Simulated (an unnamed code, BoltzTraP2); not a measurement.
**Band extrema and thermoelectric coefficients of LiCl**

How do electrons and holes move in LiCl? Find the band edges, their curvature and the transport coefficients against doping.

Main program and level: unnamed code; DFT LDA, scalar-relativistic, plane waves, PAW.

## 1. The structure

Symmetry: P6_3mc, No. 186, hexagonal system. Conventional cell: a = 3.925 Å, b = 3.925 Å, c = 6.357 Å, α = 90.00°, β = 90.00°, γ = 120.00°. Li has 4 Cl at 2.40 Å nearest. Cl has 4 Li at 2.40 Å nearest. Farther neighbours and most contacts between anions are not listed.

## 2. A first look on a coarse mesh

A coarse mesh with broad smearing shows cheaply whether there is a gap and how far the cell is from rest. The later settings follow from it.

File input.yaml:

```yaml
crystal:
  lattice:
    - [3.924882, 0.0, 0.0]
    - [-1.962441, 3.399048, 0.0]
    - [0.0, 0.0, 6.357161]
  atoms:
    - { symbol: Li, position: [0.666667, 0.333333, 0.876017] }
    - { symbol: Li, position: [0.333333, 0.666667, 0.376017] }
    - { symbol: Cl, position: [0.666667, 0.333333, 0.498984] }
    - { symbol: Cl, position: [0.333333, 0.666667, 0.998984] }
kpoints:
  mp_grid: { grid: [6, 6, 4] }
hamiltonian:
  xc: lda
scf:
  occupations: { method: gaussian, width: 0.1 }
output:
  forces: true
  stress: true
  eigenvalues: true
```

Command:

```console
dft run input.yaml --threads 2 --pin off --max-ram 5120MiB --backend cpu --events-out ev --progress --plain --runs-dir out
```

Numbers of over 12 decimals in the logs are rounded to 6 here.

The program printed:

```text
Warning: the atoms were moved onto the symmetric positions of the space group found under crystal.symmetry.tolerance 1.0e-5 (fractional; no operation is sought that the atoms, as they stand in a round, miss by more than twice it, and no atom is moved by as much as it), and the run uses the moved positions. Before a round's move an operation carried an atom to 3.92e-6 Å from where it should land, the largest such dist [...]
Engine: dft, x86_64-unknown-linux-gnu
Pseudopotentials: kind: paw
Pseudopotential: Li, paw, valence charge 3, recommended cutoff 420 eV (normal), Li.paw
Pseudopotential: Cl, paw, valence charge 7, recommended cutoff 420 eV (normal), Cl.paw
Functional definition: SPW92
  exchange = slater_x
  correlation = pw_c
Crystal: 4 atoms, lattice volume = 84.810 Å³
Basis set: ecut = 420 eV, 1701 PW (Γ)
Bands: 14, of which v1, the nominal top of the filled ones, is band 10 counted from 1 (9 counted from 0)
Symmetry: 12 space group operations
Space group: P63mc (ITA 186), of the structure as read, at distance tolerance 4.4e-5 Å
k-points: 21 of 144 (time reversal used)
Non-local potential: Li, projectors of the file, l = 0: 3, l = 1: 2, l = 2: 1
Non-local potential: Cl, projectors of the file, l = 0: 2, l = 1: 2, l = 2: 2
PAW form: soft (Blöchl's): semilocal exchange-correlation on the pseudo side does not see the compensation charge
PAW frozen core: Cl, regenerated for the run's functional, and the local potential with it (the file was generated under x = pbe(κ = 0.804, μ = 0.219515), c = pbe(β = 0.066725))
PAW one-centre angular grid: Li, 110 points (default); XC on 64 Gauss nodes
PAW one-centre angular grid: Cl, 110 points (default); XC on 64 Gauss nodes
Initial density: superposition of atomic densities (neutral atoms: chi_scale 0, normalization atom), corrected by the library's trained network
Initial wavefunctions: pseudopotential atomic-orbital guess
Functional: x = slater, c = lda
SCF iter   1: F=—  HF=-2498.745820 eV  |F-HF|=—  |Δ(HF+E_count)|=         —  Δρ=6.11e-3  dr2=2.84e-2  ethr=1.77e-3  ⟨swp⟩=5.3  Hψ=1473  notcnv=0
preconditioner: auto → Resta (q_TF=auto, 2.144 Å⁻¹)  ε∞=2.8  [insulator: Δε(μ)=5.439 eV  Ē_g=12.122 eV  σ=0.100 eV  W_gap=1.00  n_scr=22 (ndim 8)  ℏωp=16.1 eV  f_vac=0.050  D(μ)=0.00/eV (n_scr^D=0)  ε∞_Penn≈2.8]
SCF iter   2: F=—  HF=-2498.731403 eV  |F-HF|=—  |Δ(HF+E_count)|=   1.44e-2  Δρ=2.99e-3  dr2=5.69e-3  ethr=1.42e-4  ⟨swp⟩=2.0  Hψ=672  notcnv=0
SCF iter   3: F=—  HF=-2498.728535 eV  |F-HF|=—  |Δ(HF+E_count)|=   2.87e-3  Δρ=4.91e-4  dr2=2.33e-4  ethr=2.84e-5  ⟨swp⟩=2.2  Hψ=360  notcnv=0
SCF iter   4: F=—  HF=-2498.728526 eV  |F-HF|=—  |Δ(HF+E_count)|=   8.05e-6  Δρ=1.11e-4  dr2=9.84e-6  ethr=1.16e-6  ⟨swp⟩=2.0  Hψ=443  notcnv=0
SCF iter   5: F=—  HF=-2498.728543 eV  |F-HF|=—  |Δ(HF+E_count)|=   1.70e-5  Δρ=2.12e-5  dr2=4.30e-7  ethr=4.92e-8  ⟨swp⟩=2.0  Hψ=376  notcnv=0
SCF iter   6: F=-2498.728544 eV  HF=-2498.728544 eV  |F-HF|=7.11e-9  |Δ(HF+E_count)|=   5.81e-7  Δρ=2.53e-6  dr2=8.18e-9  ethr=5.00e-10  ⟨swp⟩=5.0  Hψ=1322  notcnv=0
SCF 1 converged in 6 iterations: F = -2498.728544 eV  dr2 = 8.18e-9
  greatest PAW one-centre occupation: 1.000 electrons in one spin orbital (limit 2), on the Li atom at site 1 (counted from 0), in its partial waves of l = 0
SCF converged after 6 iterations
Free energy (F): -2498.728544 eV
Harris-Foulkes:  -2498.728544 eV  (|F-HF|=7.11e-9)
Internal energy: -2498.728544 eV  (E = F + TS)
E sigma→0 (E₀):  -2498.728544 eV
Fermi energy:    2.089709 eV
--- Per-component energies (eV) ---
  E_band       = -241.042074
  E_kinetic    = 365.626423
  E_local      = -809.039624  (includes V_loc(G=0)·N_el)
  E_nonlocal   = -5.571937
  E_hartree    = 249.031925
  E_xc         = -233.004100
  E_vxc        = -270.534611  (∫ρ·V_xc dr)
  E_paw        = -1287.728179  (= ΣΔE_a)
  E_vpaw       = -19.586876  (= ΣTr[D̂ρ^β])
  E_aug_tail   = 0.000221  (compensation charges beyond the density's cutoff)
  E_ewald      = -778.424258
  E_core_change = 0.380983  (= ΣΔE_core)
  E_smearing   = -0.000000  (= −TS)
  E_closure    = 0.000000  (closes the sum)
  Σ components = -2498.728544   (vs F -2498.728544, Δ=0.00e0)
--- Forces (eV/Å), atoms counted from 1 ---
  atom   1  Li    -0.00000000     0.00000000     0.01563343
  atom   2  Li     0.00000000    -0.00000000     0.01563343
  atom   3  Cl    -0.00000000    -0.00000000    -0.01564223
  atom   4  Cl    -0.00000000     0.00000000    -0.01564223
  max |Σ_I F_I| component: 1.76e-5 eV/Å
--- Stress (GPa, compression-positive) ---
       -2.670316       0.000000      -0.000000
        0.000000      -2.670316       0.000000
       -0.000000       0.000000      -2.835839
  P = ⅓ Tr σ = -2.7255 GPa (-27.255 kbar)
--- Band table (eV; the first three rows and the last of 21) ---
  k-point 0: bands = [... 6 lower, -1.0003, -0.6866, -0.6866, -0.6680, 4.8475, 7.1326, 8.9790, 8.9790]
  k-point 1: bands = [... 6 lower, -0.9559, -0.9559, -0.7341, -0.7341, 5.2696, 6.8900, 8.9984, 8.9984]
  k-point 2: bands = [... 6 lower, -0.8466, -0.8466, -0.8466, -0.8466, 6.1594, 6.1594, 9.1540, 9.1540]
  k-point 20: bands = [... 6 lower, -2.0611, -2.0611, -1.0777, -1.0777, 7.6616, 7.6616, 7.7823, 7.7823]
```

The job ended after 4.5 s (2 threads of Intel Xeon Platinum 8259CL at 2.50GHz (Skylake/Cascade Lake), shared host; peak memory 0.38 GiB; 2.1 s of CPU time).

Reading the cycles: dr2 is the Hartree energy of the density residual (eV), the measure of convergence; HF is the Harris–Foulkes estimate of the energy, which meets the free energy F at convergence.

Numbers from this step:

| Item | Value |
| --- | --- |
| free energy | -2498.7285 eV |
| pressure | -2.725 GPa |
| energy per atom | -624.6821 eV |
| volume per atom | 21.20 Å³ |
| VBM k | 0, 0, 0 |
| CBM k | 0, 0, 0 |
| gap on the ground-state mesh | 5.516 eV |
| direct gap on the ground-state mesh | 5.516 eV |

The cell starts stretched (-2.7 GPa), and the mesh shows a gap of 5.52 eV.

## 3. Relaxing the structure

Band edges move by tens of meV for each per cent of volume, so cell and ions are relaxed before anything is read from the bands.

input.yaml, the sections that differ from step 2:

```yaml
kpoints:
  mp_grid: { grid: [9, 9, 4] }
scf:
  occupations: { method: gaussian, width: 0.02 }
relax:
  adjacent_minimum: "off"
  f_tol: 0.005
  max_steps: 80
  cell: { stress_tol: 0.05 }
# crystal, hamiltonian, output: as in step 2
```

The program printed:

```text
[...]
Crystal: 4 atoms, lattice volume = 84.810 Å³
Basis set: ecut = 420 eV, 1701 PW (Γ)
Bands: 14, of which v1, the nominal top of the filled ones, is band 10 counted from 1 (9 counted from 0)
Symmetry: 12 space group operations
[...]
k-points: 36 of 324 (time reversal used)
[...]
SCF iter   1: F=—  HF=-2498.745853 eV  |F-HF|=—  |Δ(HF+E_count)|=         —  Δρ=6.11e-3  dr2=2.84e-2  ethr=1.77e-3  ⟨swp⟩=5.2  Hψ=2668  notcnv=0
[...]
SCF iter   6: F=-2498.728560 eV  HF=-2498.728560 eV  |F-HF|=7.66e-9  |Δ(HF+E_count)|=   5.63e-7  Δρ=2.51e-6  dr2=7.75e-9  ethr=5.00e-10  ⟨swp⟩=5.0  Hψ=2254  notcnv=0
SCF 1 converged in 6 iterations: F = -2498.728560 eV  dr2 = 7.75e-9
[...]
relax step   1: F+E_penalty+E_count = -2498.72856018 eV  Δ(F+E_penalty+E_count) = +0.000e0 eV  max|allowed force component| = 1.562e-2 eV/Å  Δτ_max = 0.0000 Å  P = -2.726 GPa  Ω = 84.810 Å³  (6 SCF iters, dr2 threshold 1.00e-7 eV, accepted)
Crystal: 4 atoms, lattice volume = 79.918 Å³
Basis set: ecut = 420 eV, 1557 PW (Γ)
[...]
iter 1 solved again at ethr=1.57e-5 eV; its pass at ethr=3.10e-3 eV (dr2=3.14e-3 eV) is discarded
[...]
SCF iter   5: F=-2498.794952 eV  HF=-2498.794952 eV  |F-HF|=2.69e-8  |Δ(HF+E_count)|=   4.96e-7  Δρ=8.23e-6  dr2=5.05e-8  ethr=2.00e-9  ⟨swp⟩=5.0  Hψ=2348  notcnv=0
SCF 2 converged in 5 iterations: F = -2498.794952 eV  dr2 = 5.05e-8
relax step   2: F+E_penalty+E_count = -2498.79495162 eV  Δ(F+E_penalty+E_count) = -6.639e-2 eV  max|allowed force component| = 1.220e-2 eV/Å  Δτ_max = 0.0049 Å  P = -1.514 GPa  Ω = 79.918 Å³  energy of the carried Pulay correction = +1.030e-4 eV  (5 SCF iters, dr2 threshold 4.00e-7 eV, accepted)
Crystal: 4 atoms, lattice volume = 74.529 Å³
Basis set: ecut = 420 eV, 1461 PW (Γ)
[...]
SCF iter   5: F=-2498.816282 eV  HF=-2498.816282 eV  |F-HF|=1.29e-8  |Δ(HF+E_count)|=   5.76e-7  Δρ=3.97e-6  dr2=1.58e-8  ethr=2.00e-9  ⟨swp⟩=5.0  Hψ=2229  notcnv=0
SCF 3 converged in 5 iterations: F = -2498.816282 eV  dr2 = 1.58e-8
relax step   3: F+E_penalty+E_count = -2498.81628168 eV  Δ(F+E_penalty+E_count) = -2.133e-2 eV  max|allowed force component| = 7.326e-3 eV/Å  Δτ_max = 0.0075 Å  P = +0.399 GPa  Ω = 74.529 Å³  energy of the carried Pulay correction = +2.238e-4 eV  (5 SCF iters, dr2 threshold 4.00e-7 eV, accepted)
[...]
relax step   4: F+E_penalty+E_count = -2498.81751167 eV  Δ(F+E_penalty+E_count) = -1.230e-3 eV  max|allowed force component| = 8.639e-3 eV/Å  Δτ_max = 0.0059 Å  P = +0.007 GPa  Ω = 75.469 Å³  energy of the carried Pulay correction = +2.021e-4 eV  (4 SCF iters, dr2 threshold 4.00e-7 eV, accepted)
[...]
relax step   5: F+E_penalty+E_count = -2498.81755388 eV  Δ(F+E_penalty+E_count) = -4.221e-5 eV  max|allowed force component| = 1.290e-3 eV/Å  Δτ_max = 0.0011 Å  P = -0.007 GPa  Ω = 75.503 Å³  energy of the carried Pulay correction = +2.013e-4 eV  (4 SCF iters, dr2 threshold 1.43e-8 eV, accepted)
[...]
SCF iter   4: F=-2498.817325 eV  HF=-2498.817325 eV  |F-HF|=1.36e-12  |Δ(HF+E_count)|=  9.55e-11  Δρ=1.65e-7  dr2=1.89e-11  ethr=1.00e-12  ⟨swp⟩=4.4  Hψ=1702  notcnv=0
SCF 6 converged in 4 iterations: F = -2498.817325 eV  dr2 = 1.89e-11
relax step   6: F+E_penalty+E_count = -2498.81732508 eV  Δ(F+E_penalty+E_count) = +2.288e-4 eV  max|allowed force component| = 1.301e-3 eV/Å  Δτ_max = 0.0000 Å  P = -0.005 GPa  Ω = 75.503 Å³  stress off target by 9.25e-3 GPa  SCF on the basis re-selected at this cell (its energy is not comparable with the rows above)  (4 SCF iters)
basis re-selected at this cell: Δ(F+E_penalty+E_count) = +2.288e-4 eV, ΔP = +0.002 GPa vs the last step (what re-selecting the basis moved, of the pressure what is left beyond the Pulay correction that the steps carried, after the strain that the cell walked since its last selection, with what the two solves' SCF thresholds leave and, on support functions, any second-order correction that the steps lacked; it is no m [...]
SCF converged after 4 iterations
Free energy (F): -2498.817325 eV
[...]
Internal energy: -2498.817325 eV  (E = F + TS)
E sigma→0 (E₀):  -2498.817325 eV
Fermi energy:    3.132339 eV
[...]
--- Forces (eV/Å), atoms counted from 1 ---
  atom   1  Li    -0.00000000     0.00000000     0.00130027
  atom   2  Li     0.00000000    -0.00000000     0.00130027
  atom   3  Cl     0.00000000    -0.00000000    -0.00130086
  atom   4  Cl     0.00000000     0.00000000    -0.00130086
  max |Σ_I F_I| component: 1.18e-6 eV/Å
--- Stress (GPa, compression-positive) ---
       -0.002704       0.000000       0.000000
        0.000000      -0.002704      -0.000000
        0.000000      -0.000000      -0.009249
  P = ⅓ Tr σ = -0.0049 GPa (-0.049 kbar)
--- Band table (eV; the first three rows and the last of 36) ---
  k-point 0: bands = [... 6 lower, -0.3180, 0.0883, 0.0883, 0.2024, 6.0623, 8.2847, 9.8140, 9.8140]
  k-point 1: bands = [... 6 lower, -0.2609, -0.2558, 0.0264, 0.0264, 6.5161, 8.0840, 9.8248, 9.8248]
  k-point 2: bands = [... 6 lower, -0.1197, -0.1197, -0.1197, -0.1197, 7.4222, 7.4222, 10.0457, 10.0457]
  k-point 35: bands = [... 6 lower, -1.5670, -1.5670, -0.3031, -0.3031, 8.6392, 8.6392, 8.8339, 8.8339]
--- Relaxed structure (5 steps of the walk, 5 accepted, 1 SCFs on fresh bases) ---
  F+E_penalty+E_count = -2498.81732508 eV   max|allowed force component| = 1.301e-3 eV/Å   (the final SCF, on the basis selected at the relaxed cell)
  cell:  # Å, volume = 75.5033 Å³
    - [3.798204, 4.688038743584813e-18, 0]
    - [-1.899102, 3.289341, 0]
    - [0, 0, 6.043360]
  atoms:
    - { symbol: Li, position: [0.666667, 0.333333, 0.878726] }
    - { symbol: Li, position: [0.333333, 0.666667, 0.378726] }
    - { symbol: Cl, position: [0.666667, 0.333333, 0.496275] }
    - { symbol: Cl, position: [0.333333, 0.666667, 0.996275] }
```

The job ended after 11 s (2 threads; peak memory 0.44 GiB; 22 s of CPU time).

Step by step:

| step | energy less that of the first step (eV) | largest force component (eV/Å) | pressure (GPa) | volume (Å³) |
| --- | --- | --- | --- | --- |
| 1 | 0.0000 | 0.0156 | -2.73 | 84.81 |
| 2 | -0.0664 | 0.0122 | -1.51 | 79.92 |
| 3 | -0.0877 | 0.0073 | 0.40 | 74.53 |
| 4 | -0.0890 | 0.0086 | 0.01 | 75.47 |
| 5 | -0.0890 | 0.0013 | -0.01 | 75.50 |
| 6* | -0.0888 | 0.0013 | 0.00 | 75.50 |

Relaxation steps marked * repeat the geometry before them on a plane-wave basis chosen anew for their cell, so energy and pressure can jump there.

The run keeps the 12 symmetry operations that it works with, so distortions that break them were not tested.

| conventional cell, symmetrised | before | after | change |
| --- | --- | --- | --- |
| a (Å) | 3.925 | 3.798 | -3.2 % |
| b (Å) | 3.925 | 3.798 | -3.2 % |
| c (Å) | 6.357 | 6.043 | -4.9 % |
| volume (Å³/atom) | 21.20 | 18.88 | -11.0 % |

The atoms that moved most (Å, as changes of fractional coordinates times the final cell):

| atom | dx | dy | dz | length |
| --- | --- | --- | --- | --- |
| Li2 | 0.000 | 0.000 | 0.016 | 0.016 |
| Cl4 | 0.000 | 0.000 | -0.016 | 0.016 |
| Cl3 | 0.000 | 0.000 | -0.016 | 0.016 |
| Li1 | 0.000 | 0.000 | 0.016 | 0.016 |

The relaxed structure:

```cif
data_structure
_symmetry_space_group_name_H-M 'P 1'
_symmetry_Int_Tables_number 1
_cell_length_a 3.7982
_cell_length_b 3.7982
_cell_length_c 6.0434
_cell_angle_alpha 90.000
_cell_angle_beta 90.000
_cell_angle_gamma 120.000
_cell_volume 75.50
loop_
_atom_site_label
_atom_site_type_symbol
_atom_site_fract_x
_atom_site_fract_y
_atom_site_fract_z
_atom_site_occupancy
Li1 Li 0.66667 0.33333 0.87873 1
Li2 Li 0.33333 0.66667 0.37873 1
Cl3 Cl 0.66667 0.33333 0.49627 1
Cl4 Cl 0.33333 0.66667 0.99627 1
```

This step gave:

```yaml
free_energy: -2498.8173 eV
pressure: -0.004885 GPa
energy_per_atom: -624.7043 eV
volume_per_atom: 18.88 Å³
gap_on_the_ground_state_mesh: 5.860 eV
direct_gap_on_the_ground_state_mesh: 5.860 eV
```

The relaxation ends with a largest force component of 0.0013 eV/Å and a pressure of 0.00 GPa.

## 4. Relaxation

This relaxation starts from the cell in which the run before ended, with a plane-wave basis chosen for that cell.

input.yaml, the sections that differ from step 3:

```yaml
crystal:
  lattice:
    - [3.7982039806, 0.0, 0.0]
    - [-1.8991019903, 3.2893411359, 0.0]
    - [0.0, 0.0, 6.0433601828]
  atoms:
    - { symbol: Li, position: [0.6666666667, 0.3333333333, 0.8787260396] }
    - { symbol: Li, position: [0.3333333333, 0.6666666667, 0.3787260396] }
    - { symbol: Cl, position: [0.6666666667, 0.3333333333, 0.4962749604] }
    - { symbol: Cl, position: [0.3333333333, 0.6666666667, 0.9962749604] }
output:
  forces: true
  stress: true
  eigenvalues: true
  write_density: true
  write_potential: true
  elf: true
  volumetric_format: npy
# kpoints, hamiltonian, scf, relax: as in step 3
```

The program printed:

```text
[...]
Crystal: 4 atoms, lattice volume = 75.503 Å³
Basis set: ecut = 420 eV, 1461 PW (Γ)
Bands: 14, of which v1, the nominal top of the filled ones, is band 10 counted from 1 (9 counted from 0)
Symmetry: 12 space group operations
[...]
k-points: 36 of 324 (time reversal used)
[...]
--- Relaxed structure (1 steps of the walk, 1 accepted, 1 SCFs on fresh bases) ---
[...]
cell:  # Å, volume = 75.5033 Å³
    - [3.798204, 0.0, 0.0]
    - [-1.899102, 3.289341, 0.0]
    - [0.0, 0.0, 6.0433601828]
  atoms:
    - { symbol: Li, position: [0.666667, 0.333333, 0.8787260396] }
    - { symbol: Li, position: [0.333333, 0.666667, 0.3787260396] }
    - { symbol: Cl, position: [0.666667, 0.333333, 0.496275] }
    - { symbol: Cl, position: [0.333333, 0.666667, 0.996275] }
[key lines of the parts left out:]
SCF converged after 4 iterations
Free energy (F): -2498.817325 eV
Fermi energy:    3.132342 eV
P = ⅓ Tr σ = -0.0049 GPa (-0.049 kbar)
```

Elapsed: 3.9 s, on 2 threads; peak memory 0.43 GiB; 7.4 s of CPU time.

Little changed from the start: no atom moved by 0.005 Å and no cell edge by 0.1 %.

This step gave:

* pressure: -0.004880 GPa

## 5. Tighter thresholds

The runs that follow take small differences, which need a base closer to rest than an ordinary relaxation gives.

input.yaml, the sections that differ from step 4:

```yaml
scf:
  occupations: { method: fixed }
output:
  forces: true
  stress: true
  eigenvalues: true
relax:
  adjacent_minimum: "off"
  f_tol: 0.001
  max_steps: 60
  cell: { stress_tol: 0.01 }
# crystal, kpoints, hamiltonian: as in step 4
```

The program printed:

```text
[...]
Crystal: 4 atoms, lattice volume = 75.503 Å³
Basis set: ecut = 420 eV, 1461 PW (Γ)
Bands: 14, of which v1, the nominal top of the filled ones, is band 10 counted from 1 (9 counted from 0)
Symmetry: 12 space group operations
[...]
k-points: 36 of 324 (time reversal used)
[...]
--- Relaxed structure (3 steps of the walk, 3 accepted, 1 SCFs on fresh bases) ---
[...]
cell:  # Å, volume = 75.4814 Å³
    - [3.799213, 0, 0]
    - [-1.899606, 3.290215, 0]
    - [0, 0, 6.038403]
  atoms:
    - { symbol: Li, position: [0.666667, 0.333333, 0.878901] }
    - { symbol: Li, position: [0.333333, 0.666667, 0.378901] }
    - { symbol: Cl, position: [0.666667, 0.333333, 0.496100] }
    - { symbol: Cl, position: [0.333333, 0.666667, 0.996100] }
[key lines of the parts left out:]
SCF converged after 4 iterations
Free energy (F): -2498.817330 eV
Fermi energy:    0.208487 eV
P = ⅓ Tr σ = 0.0029 GPa (0.029 kbar)
```

Run time: 6.8 s. Hardware: 2 threads; peak memory 0.43 GiB.

Little changed from the start: no atom moved by 0.005 Å and no cell edge by 0.1 %.

This step gave:

```
pressure                            : 0.002901 GPa
volume per atom                     : 18.87 Å³
gap on the ground-state mesh        : 5.857 eV
direct gap on the ground-state mesh : 5.857 eV
```

(Continued in part 2 of 3.)

[Launcher and loader lines and one remark on files are left out of these logs.]

[Logs are printed without paths, hosts, clocks, repeated set-up lines and the standing remarks that a program may print on its own settings, such as how far it seeks lower states.]

[Hosts, paths, dates, database ids (printed as entryN), source tags and the programs' standing remarks are cut or masked in the printed files.]
